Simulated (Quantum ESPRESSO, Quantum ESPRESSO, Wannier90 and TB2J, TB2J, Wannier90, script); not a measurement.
**CrPdO2: a test of exchange couplings that could not be completed**

Aim: exchange couplings of CrPdO2 from a Wannier model, and a test of them on the energies of other orders.

Method: PBE with U = 3.5 eV on Cr, plane waves, collinear spins, in Quantum ESPRESSO, Wannier90 and TB2J.

Most raw output is cut from this account.

In doubt: a PseudoDojo file used here is known to give poor structures and forces, which bears on pressures, cells, forces and phonons.

### 1. The structure

The structure is trigonal, space group R-3m (No. 166). The conventional cell has a = 2.944 Å, b = 2.944 Å, c = 18.058 Å, α = 90.00°, β = 90.00°, γ = 120.00°. Nearest to Cr lie 6 O at 1.97 Å. Pd has 2 O at 2.01 Å nearest. Nearest to O lie 3 Cr at 1.97 Å and 1 Pd at 2.01 Å. Farther neighbours and most contacts between anions are not listed.

The cell is taken from the Materials Project. The cell comes from a database of computed structures and need not be a phase that has been made.

### 2. Self-consistent run

Isotropic couplings come from the two spin channels of a collinear state, so this run has no spin–orbit coupling. It also sets the energy scale for the windows.

Starting order: parallel moments.

Input file scf.in:

```
&control
  calculation = 'scf', prefix = 'w', outdir = './tmp', pseudo_dir = './pseudo'
/
&system
  ibrav = 0, nat = 4, ntyp = 3
  ecutwfc = 80
  occupations = 'smearing', smearing = 'fd', degauss = 0.003675
  nbnd = 31
  nspin = 2
  starting_magnetization(1) = 0.321
/
&electrons
  conv_thr = 1e-09, mixing_beta = 0.1, mixing_mode = 'local-TF', electron_maxstep = 100
/
CELL_PARAMETERS angstrom
 1.47205629 0.84989210 6.01939764
 -1.47205629 0.84989210 6.01939764
 0.00000000 -1.69978419 6.01939764
ATOMIC_SPECIES
 Cr 1.0 Cr.upf
 Pd 1.0 Pd.upf
 O 1.0 O.upf
ATOMIC_POSITIONS crystal
 Cr 0.50000000 0.50000000 0.50000000
 Pd 0.00000000 0.00000000 0.00000000
 O 0.88867409 0.88867409 0.88867409
 O 0.11132591 0.11132591 0.11132591
K_POINTS automatic
 8 8 8 0 0 0
HUBBARD ortho-atomic
 U Cr-3d 3.5
```

The run is started by

```sh
OMP_NUM_THREADS=1 mpirun -n 4 pw.x -nk 4 -in scf.in > scf.out
```

It took 4.9 min on 4 MPI ranks of Intel Xeon Platinum 8375C at 2.90GHz (Ice Lake), shared host; 20 min of CPU time.

Numbers from this step:

* Fermi energy: 13.49 eV
* magnetization: 2.89 μB
* absolute magnetization: 3.22 μB

Spin moment in the sphere by atom:

```
atom  spin moment in the sphere (μB)
 Cr1                            2.46
 Pd2                           -0.04
  O3                           -0.04
  O4                           -0.04
```

The run ends ferromagnetic, in the typed pattern.

### 3. Non-self-consistent run

This interface needs every point of a uniform mesh, without symmetry, and many empty states for the outer window.

Input file nscf.in:

```
&control
  calculation = 'nscf', prefix = 'w', outdir = './tmp', pseudo_dir = './pseudo', verbosity = 'low'
/
&system
  ibrav = 0, nat = 4, ntyp = 3
  ecutwfc = 80
  occupations = 'smearing', smearing = 'fd', degauss = 0.003675
  nbnd = 40
  nspin = 2
  starting_magnetization(1) = 0.321
  nosym = .true., noinv = .true.
/
&electrons
  conv_thr = 1e-09, mixing_beta = 0.1, mixing_mode = 'local-TF', electron_maxstep = 100, diago_full_acc = .true.
/
CELL_PARAMETERS angstrom
 1.47205629 0.84989210 6.01939764
 -1.47205629 0.84989210 6.01939764
 0.00000000 -1.69978419 6.01939764
ATOMIC_SPECIES
 Cr 1.0 Cr.upf
 Pd 1.0 Pd.upf
 O 1.0 O.upf
ATOMIC_POSITIONS crystal
 Cr 0.50000000 0.50000000 0.50000000
 Pd 0.00000000 0.00000000 0.00000000
 O 0.88867409 0.88867409 0.88867409
 O 0.11132591 0.11132591 0.11132591
K_POINTS crystal
125
 0.0000000000 0.0000000000 0.0000000000 0.00800000
 0.0000000000 0.0000000000 0.2000000000 0.00800000
 0.0000000000 0.0000000000 0.4000000000 0.00800000
 ... (the rest of the uniform mesh)
HUBBARD ortho-atomic
 U Cr-3d 3.5
```

The run is started by

```sh
OMP_NUM_THREADS=1 mpirun -n 4 pw.x -nk 4 -in nscf.in > nscf.out
```

It took 4.2 min on 4 MPI ranks; 17 min of CPU time.

### 4. The interface to Wannier90, spin up

Overlaps and projections are written for Wannier90; the same call with spin_component = 'down' serves the other channel.

Input file pw2wan.in:

```
&inputpp
  outdir = './tmp', prefix = 'w', seedname = 'w_up'
  write_mmn = .true., write_amn = .true., spin_component = 'up'
/
```

The run is started by

```sh
OMP_NUM_THREADS=1 mpirun -n 4 pw2wannier90.x -in pw2wan.in > pw2wannier90_up.out
```

Wall time 31 s (4 MPI ranks); 2.1 min of CPU time.

### 5. Wannier90, spin up

The subspace is chosen for smoothness across the zone with the frozen states kept; with no localisation steps the functions are the projections of the trial orbitals on that subspace.

Input file w_up.win:

```
num_wann = 20
num_bands = 32
exclude_bands = 1-8
dis_win_max = 36.8
dis_froz_max = 16.49
dis_num_iter = 100
dis_conv_tol = 1e-7
dis_mix_ratio = 0.8
num_iter = 0
conv_tol = 1e-6
conv_window = 4
num_print_cycles = 50
guiding_centres = true
write_hr = true
write_xyz = true
begin projections
f=0.500000,0.500000,0.500000:s;d
f=0.000000,0.000000,0.000000:s;d
f=0.888674,0.888674,0.888674:s;p
f=0.111326,0.111326,0.111326:s;p
end projections
begin unit_cell_cart
ang
 1.47205629 0.84989210 6.01939764
 -1.47205629 0.84989210 6.01939764
 0.00000000 -1.69978419 6.01939764
end unit_cell_cart
begin atoms_frac
Cr 0.50000000 0.50000000 0.50000000
Pd 0.00000000 0.00000000 0.00000000
O 0.88867409 0.88867409 0.88867409
O 0.11132591 0.11132591 0.11132591
end atoms_frac
mp_grid = 5 5 5
begin kpoints
 0.0000000000 0.0000000000 0.0000000000
 0.0000000000 0.0000000000 0.2000000000
 0.0000000000 0.0000000000 0.4000000000
 ... (the rest of the uniform mesh)
end kpoints
```

The run is started by

```sh
OMP_NUM_THREADS=1 mpirun -n 4 wannier90.x w_up > wannier90_up.out
```

Wannier90's subspace iteration was stopped at its cap, which is common practice; the check of the interpolation is the first test of the model.

Numbers from this step:

| Property | Result |
| --- | --- |
| gauge-invariant spread | 14.00 Å² |
| diagonal spread | 3.136 Å² |
| off-diagonal spread | 3.198 Å² |
| total spread | 20.33 Å² |

Interpolated by postw90 (geninterp) along a path through the zone, the model misses the run's bands near the Fermi energy by 26 meV r.m.s. (163 meV at most).

### 6. Wannier90, spin down

w_dn.win is the same file as w_up.win; the overlaps are those of the other spin channel.

The run is started by

```sh
OMP_NUM_THREADS=1 mpirun -n 4 wannier90.x w_dn > wannier90_dn.out
```

Numbers from this step:

* gauge-invariant spread: 13.91 Å²
* diagonal spread: 3.136 Å²
* off-diagonal spread: 3.213 Å²
* total spread: 20.26 Å²

Interpolated by postw90 (geninterp) along a path through the zone, the model misses the run's bands near the Fermi energy by 27 meV r.m.s. (143 meV at most).

### 7. Couplings by TB2J

The run is started by

```sh
OMP_NUM_THREADS=1 wann2J.py --posfile POSCAR --efermi 13.4861 --kmesh 9 9 9 --elements Cr --prefix_up w_up --prefix_down w_dn --emin -21.1 --nz 60 --rcut 8 --np 1 --output_path TB2J_results > tb2j.out
```

The first shells as TB2J gives them (meV; mean, least and largest), not tested:

```
 pair  distance (Å)  pairs      mean    least  largest
Cr-Cr         2.944      6  -0.00453   -0.262    0.511
Cr-Cr         5.099      6    0.0521   0.0476   0.0544
Cr-Cr         5.888      6   -0.0395  -0.0553  -0.0078
Cr-Cr         6.255      6   -0.0168  -0.0215  -0.0145
Cr-Cr         6.913      6   0.00573   0.0036     0.01
```

### 8. Order ferro +

Input file order.in:

```
&control
  calculation = 'scf', prefix = 'w', outdir = './tmp', pseudo_dir = './pseudo'
/
&system
  ibrav = 0, nat = 4, ntyp = 3
  ecutwfc = 80
  occupations = 'smearing', smearing = 'fd', degauss = 0.003675
  nspin = 2
  starting_magnetization(1) = 0.321
/
&electrons
  conv_thr = 1e-07, mixing_beta = 0.25, mixing_mode = 'local-TF', electron_maxstep = 100
/
CELL_PARAMETERS angstrom
 1.47205629 0.84989210 6.01939764
 -1.47205629 0.84989210 6.01939764
 0.00000000 -1.69978419 6.01939764
ATOMIC_SPECIES
 Cr 1.0 Cr.upf
 Pd 1.0 Pd.upf
 O 1.0 O.upf
ATOMIC_POSITIONS crystal
 Cr 0.50000000 0.50000000 0.50000000
 Pd 0.00000000 0.00000000 0.00000000
 O 0.88867409 0.88867409 0.88867409
 O 0.11132591 0.11132591 0.11132591
K_POINTS automatic
 12 12 12 0 0 0
HUBBARD ortho-atomic
 U Cr-3d 3.5
```

The run is started by

```sh
OMP_NUM_THREADS=1 mpirun -n 4 pw.x -nk 4 -in order.in > order.out
```

It took 9.6 min on 4 MPI ranks.

The run ends ferromagnetic, with a largest moment of 2.46 μB and -0.004 eV an atom from the first run.

### 9. Order antiferro q=(0,1/2,1/2) +−

Input file order.in:

```
&control
  calculation = 'scf', prefix = 'w', outdir = './tmp', pseudo_dir = './pseudo'
/
&system
  ibrav = 0, nat = 8, ntyp = 4
  ecutwfc = 80
  occupations = 'smearing', smearing = 'fd', degauss = 0.003675
  nspin = 2
  starting_magnetization(1) = 0.321
  starting_magnetization(2) = -0.321
/
&electrons
  conv_thr = 1e-07, mixing_beta = 0.25, mixing_mode = 'local-TF', electron_maxstep = 100
/
CELL_PARAMETERS angstrom
 1.47205629 0.84989210 6.01939764
 -2.94411258 1.69978419 12.03879528
 -1.47205629 -0.84989210 12.03879528
ATOMIC_SPECIES
 Cr1 1.0 Cr.upf
 Cr2 1.0 Cr.upf
 Pd 1.0 Pd.upf
 O 1.0 O.upf
ATOMIC_POSITIONS crystal
 Cr1 0.50000000 0.00000000 0.50000000
 Cr2 0.50000000 0.50000000 0.50000000
 Pd 0.00000000 0.00000000 0.00000000
 Pd 0.00000000 0.50000000 0.00000000
 O 0.88867409 0.00000000 0.88867409
 O 0.88867409 0.50000000 0.88867409
 O 0.11132591 0.00000000 0.11132591
 O 0.11132591 0.50000000 0.11132591
K_POINTS automatic
 12 12 12 0 0 0
HUBBARD ortho-atomic
 U Cr1-3d 3.5
 U Cr2-3d 3.5
```

Elapsed: 31 min, on 4 MPI ranks.

The run was cut off at its time limit.

### 10. Order antiferro q=(1/2,1/2,1/2) +−

Input file order.in:

```
&control
  calculation = 'scf', prefix = 'w', outdir = './tmp', pseudo_dir = './pseudo'
/
&system
  ibrav = 0, nat = 8, ntyp = 4
  ecutwfc = 80
  occupations = 'smearing', smearing = 'fd', degauss = 0.003675
  nspin = 2
  starting_magnetization(1) = 0.321
  starting_magnetization(2) = -0.321
/
&electrons
  conv_thr = 1e-07, mixing_beta = 0.25, mixing_mode = 'local-TF', electron_maxstep = 100
/
CELL_PARAMETERS angstrom
 2.94411258 1.69978419 12.03879528
 0.00000000 1.69978419 12.03879528
 1.47205629 -0.84989210 12.03879528
ATOMIC_SPECIES
 Cr1 1.0 Cr.upf
 Cr2 1.0 Cr.upf
 Pd 1.0 Pd.upf
 O 1.0 O.upf
ATOMIC_POSITIONS crystal
 Cr1 0.75000000 0.50000000 0.50000000
 Cr2 0.25000000 0.50000000 0.50000000
 Pd 0.00000000 0.00000000 0.00000000
 Pd 0.50000000 0.00000000 0.00000000
 O 0.55566295 0.88867409 0.88867409
 O 0.05566296 0.88867409 0.88867409
 O 0.94433705 0.11132591 0.11132591
 O 0.44433704 0.11132591 0.11132591
K_POINTS automatic
 12 12 12 0 0 0
HUBBARD ortho-atomic
 U Cr1-3d 3.5
 U Cr2-3d 3.5
```

It took 19 min on 4 MPI ranks.

The run was cut off at its time limit.

### 11. Summary of results

```yaml
test_of_the_couplings: not completed
```

What this shows: Fewer than two orders converged with their typed signs and full moments, so there is no difference of energies to predict.

[Logs and program files are shortened in this print: banners, set-up blocks, solver, clock and traceback lines can be left out without a mark of their own.]

[Logs are printed without paths, hosts, clocks, repeated set-up lines and the standing remarks that a program may print on its own settings, such as how far it seeks lower states.]

[Hosts, paths, dates, database ids (printed as entryN), source tags and the programs' standing remarks are cut or masked in the printed files.]

[Where a cell is said to come from a database of computed structures, the database is the Materials Project.]

[Lattice constants of own cells that a recipe calls measured were typed without a cited source.]

[This study's Quantum ESPRESSO runs used version 7.5.]
